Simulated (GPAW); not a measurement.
# N K ELNES/XANES of WN2 (R-3m) from DFT, part 2 of 2

What does one-electron theory with a core hole give for the N K edge of WN2 (R-3m)?

GPAW 26.7.0; X-ray absorption from dipole matrix elements to empty bands, plane-wave PAW LDA.

So far. Step 5 (Spectrum with XCH, N atom 2): Main maxima below 24 eV (height): 2.4 eV (4.54), 4.2 eV (2.27), 13.3 eV (0.63) and 19.4 eV (0.50).  Step 5 (Spectrum with XCH, N atom 2): The total-energy difference is 402.83 eV. One term is added: -7.76 eV, since the hole is spin-paired here and a spin-polarised one costs that much less in the free atom (computed apart). The photon energy is then 395.07 eV.

## Step 7: Spectrum with XCH, N atom 2

A smaller cell brings the holes closer; here they are 2.9 Å apart.

Changed against the first core-hole run: supercell atoms from 12 to 3; the field's mesh follows (5×5×5 to 8×8×8).

Contents of xas.py:

```python
import numpy as np
from ase import Atoms
from ase.parallel import parprint, paropen
from gpaw import GPAW, PW, FermiDirac, Mixer, MixerDif, setup_paths
from gpaw.test import gen
setup_paths.insert(0, '.')
gen('N', name='fch1s', xcname='LDA', corehole=(1, 0, 1), write_xml=True)
from gpaw.mpi import world
world.barrier()

atoms = Atoms('WN2',
    cell=[[-2.89, 0, 0],
     [1.445, -2.50281342, 0],
     [1.445, 0.83427114, 5.46666667]],
    scaled_positions=[[0, 0, 0],
     [0.646, 0.823, 0.469],
     [0.354, 0.177, 0.531]],
    pbc=True)
atoms.calc = calc = GPAW(legacy_gpaw=True, mode=PW(500, force_complex_dtype=True), xc='LDA', setups={1: 'fch1s'},
    kpts={'size': (8, 8, 8), 'gamma': True}, occupations=FermiDirac(0.1),
    charge=-1, mixer=Mixer(0.1, 5, 50), maxiter=150,
    convergence={'density': 0.0001, 'eigenstates': 1e-6}, txt='scf.txt')
energy = atoms.get_potential_energy() + calc.get_reference_energy()
ef = calc.get_fermi_level()
out = dict(energy=energy, fermi=ef, forces=atoms.get_forces().tolist())
parprint(f'all-electron energy {energy:.4f} eV, Fermi level {ef:.4f} eV')
ev = np.array([[calc.get_eigenvalues(k, s) for k in range(len(calc.get_ibz_k_points()))] for s in range(calc.get_number_of_spins())])
out['homo'], out['lumo'], out['counts'] = ev[ev < ef].max(), ev[ev > ef].min(), sorted(set((ev < ef).sum((0, 2)).tolist()))
out['filled'] = (ev[:, 0] < ef).sum(1).tolist()

from ase.units import Ha
from gpaw.xas import dipole_matrix_elements
nb = int(calc.get_number_of_electrons() / 2) + 32
top = nb
nscf = calc.fixed_density(kpts={'size': (10, 10, 10), 'gamma': True},
    convergence={'eigenstates': 1.0}, txt='nscf.txt')
nscf.diagonalize_full_hamiltonian(nbands=nb)
cell = atoms.cell.array
ops = [cell.T @ U.T @ np.linalg.inv(cell.T) for U in nscf.wfs.kd.symmetry.op_scc]
E = np.arange(-6, 34, 0.1)
fwhm = np.interp(E, [4, 25], [0.9, 3.5])
Y, X, zero, highest = 0, 0, 1e9, 1e9
for spin in range(nscf.get_number_of_spins()):
    wfs = nscf.wfs
    mine = wfs.bd.get_slice()  # this rank's bands
    A = dipole_matrix_elements(wfs.setups[1])
    eps = np.zeros((wfs.kd.nibzkpts, nb))
    d = np.zeros((3, A.shape[1], wfs.kd.nibzkpts, nb), complex)
    for kpt in wfs.kpt_u:
        if kpt.s == spin and 1 in kpt.P_ani:
            eps[kpt.k, mine] = kpt.eps_n * Ha
            d[:, :, kpt.k, mine] = (kpt.weight * wfs.nspins / 2) ** 0.5 * np.inner(A, kpt.P_ani[1])
    world.sum(eps)
    world.sum(d)
    T = np.einsum('amkn,bmkn->abkn', d, d.conj()).real
    T = sum(np.einsum('ai,ijkn,bj->abkn', R, T, R) for R in ops) / len(ops)
    empty = eps > ef
    zero, highest = min(zero, eps[empty].min()), min(highest, eps[:, top - 1].min())
    lines = [(eps, T, empty)] if spin == 0 else lines + [(eps, T, empty)]
for eps, T, empty in lines:
    f = np.einsum('aakn->akn', T).reshape(3, -1)
    x = eps.ravel() - zero
    w = np.interp(x, E, fwhm) / 2.35482
    g = np.exp(-0.5 * ((E[:, None] - x) / w) ** 2) / (w * (2 * np.pi) ** 0.5)
    Y = Y + (f * empty.ravel()) @ g.T
    X = X + (f * ~empty.ravel()) @ g.T
out.update(E=E.round(2).tolist(), xas=Y.tolist(), xes=X.tolist(), zero=zero, valid=highest - zero, nk=len(eps), nb=nb)
for i in range(0, len(E), 10):
    parprint(f'{E[i]:7.2f}', *(f'{v:10.3e}' for v in Y[:, i]))
import json
with paropen('out.json', 'w') as f:
    json.dump(out, f)
```

The run is started by

```console
$ OMP_NUM_THREADS=1 mpirun -n 4 gpaw python xas.py
```

It took 3 min on 4 MPI ranks of Intel Xeon Platinum 8488C (Sapphire Rapids), shared host; peak memory 0.39 GiB.

These settings depart from the first run's and aren't meant as converged.

The scaled spectrum changes by 39 % r.m.s. Another feature, at 4.0 eV (4.24), becomes the highest below 16 eV; the one at 2.4 eV (4.54) is now at 2.3 eV (3.83).

| E (eV) | first run | this run |
| --- | --- | --- |
| -2.0 | 0.00 | 0.00 |
| -0.5 | 0.32 | 0.18 |
| 1.0 | 2.57 | 1.89 |
| 2.5 | 4.53 | 3.79 |
| 4.0 | 2.14 | 4.24 |
| 5.5 | 1.09 | 0.18 |
| 7.0 | 0.25 | 0.20 |
| 8.5 | 0.30 | 0.29 |
| 10.0 | 0.21 | 0.17 |
| 11.5 | 0.30 | 0.30 |
| 13.0 | 0.62 | 0.62 |
| 14.5 | 0.47 | 0.43 |
| 16.0 | 0.30 | 0.29 |
| 17.5 | 0.39 | 0.40 |
| 19.0 | 0.49 | 0.50 |
| 20.5 | 0.46 | 0.46 |
| 22.0 | 0.42 | 0.43 |
| 23.5 | 0.40 | 0.42 |
| 25.0 | 0.37 | 0.39 |
| 26.5 | 0.41 | 0.43 |
| 28.0 | 0.50 | 0.51 |
| 29.5 | 0.55 | 0.55 |
| 31.0 | 0.52 | 0.52 |

## Step 8: What the core hole does

Both curves are counted from their own zero, so only the shift of weight within the empty states shows.

| E (eV) | no hole | XCH |
| --- | --- | --- |
| -2.0 | 0.00 | 0.00 |
| -1.0 | 0.01 | 0.02 |
| 0.0 | 0.92 | 1.55 |
| 1.0 | 2.08 | 2.57 |
| 2.0 | 1.61 | 3.81 |
| 3.0 | 2.27 | 3.25 |
| 4.0 | 2.80 | 2.14 |
| 5.0 | 2.70 | 1.35 |
| 6.0 | 2.54 | 0.84 |
| 7.0 | 0.56 | 0.25 |
| 8.0 | 0.38 | 0.28 |
| 9.0 | 0.33 | 0.27 |
| 10.0 | 0.23 | 0.21 |
| 11.0 | 0.24 | 0.23 |
| 12.0 | 0.41 | 0.41 |
| 13.0 | 0.63 | 0.62 |
| 14.0 | 0.59 | 0.56 |
| 15.0 | 0.40 | 0.38 |
| 16.0 | 0.27 | 0.30 |
| 17.0 | 0.28 | 0.35 |
| 18.0 | 0.36 | 0.43 |
| 19.0 | 0.43 | 0.49 |
| 20.0 | 0.44 | 0.49 |
| 21.0 | 0.40 | 0.44 |
| 22.0 | 0.38 | 0.42 |
| 23.0 | 0.37 | 0.41 |
| 24.0 | 0.35 | 0.38 |
| 25.0 | 0.33 | 0.37 |
| 26.0 | 0.33 | 0.39 |
| 27.0 | 0.36 | 0.44 |
| 28.0 | 0.41 | 0.50 |
| 29.0 | 0.44 | 0.54 |
| 30.0 | 0.45 | 0.55 |
| 31.0 | 0.44 | 0.52 |
| 32.0 | 0.41 | 0.49 |

With each curve scaled to its own mean, the area from −2 to 6 eV with the hole is 15.1 against 13.8, and the centre of weight from −1 to 20 eV moves by -0.6 eV (first and strongest maxima below 20 eV: 0.9 eV (2.08), 3.9 eV (2.81) and 5.6 eV (2.98) without the hole, 2.4 eV (4.54), 4.2 eV (2.27) and 13.3 eV (0.63) with it); the shape changes all the same, by 58 % r.m.s.

## Step 9: Results

```yaml
absorber_and_edge: N K, atom 2 of the ground-state input (counted from 1)
surroundings: 3 N at 1.70 Å (pyramidal, site symmetry 3m)
highest_intensity_below_16_ev: 2.4 eV above the zero, height 4.54
photon_energy_of_the_zero_with_the_added_terms: 395.1 eV (raw 402.8 eV; LDA puts this hole about 4 eV below PBE, itself good to a few eV)
```

**Reading.** The N K edge of atom 2, with 3 N at 1.70 Å (pyramidal, site symmetry 3m), has its highest intensity of the first 16 eV at 2.4 eV above the zero, near 397 eV in photon energy (LDA puts this hole about 4 eV below PBE, itself good to a few eV), 4.5 times the mean level of the first 20 eV (Gaussian full width 0.9 eV up to 4 eV, rising linearly to 3.5 eV at 25 eV). With each curve scaled to its own mean, the area from −2 to 6 eV with the hole is 15.1 against 13.8, and the centre of weight from −1 to 20 eV moves by -0.6 eV (first and strongest maxima below 20 eV: 0.9 eV (2.08), 3.9 eV (2.81) and 5.6 eV (2.98) without the hole, 2.4 eV (4.54), 4.2 eV (2.27) and 13.3 eV (0.63) with it); the shape changes all the same, by 58 % r.m.s. A cell with holes 2.9 Å apart changes the curve by 39 % r.m.s. (38 % after the best shift). At the N K edge of atom 2 polarisation matters most near 2.5 eV, where the curves differ by 5.5 on this scale. 1 further run of this session is left out of this account as redundant. The holes are only 5.8 Å apart, so the shape is probably not converged with cell size; no larger cell was run here. The mesh is coarse (0.25 Å⁻¹ between points), so small maxima may be mesh ripples. Lifetime broadening is put in by hand, and intensities beyond about 20 eV depend on it and on the partial waves; weight that the partial waves miss at high energy is lost. The structure is a published determination, not relaxed.

[Logs are printed without paths, hosts, clocks, repeated set-up lines and the standing remarks that a program may print on its own settings, such as how far it seeks lower states.]

[Hosts, paths, dates, database ids (printed as entryN), source tags and the programs' standing remarks are cut or masked in the printed files.]

[Lists of maxima count a maximum above −3 eV only where it reaches 4 % of the highest in the window and stands out from its surroundings by 2 % of it (1.5 % where it reaches 55 %); shoulders and weaker maxima are passed over, and of the rest the first, up to two pre-edge ones and the few strongest are named.]
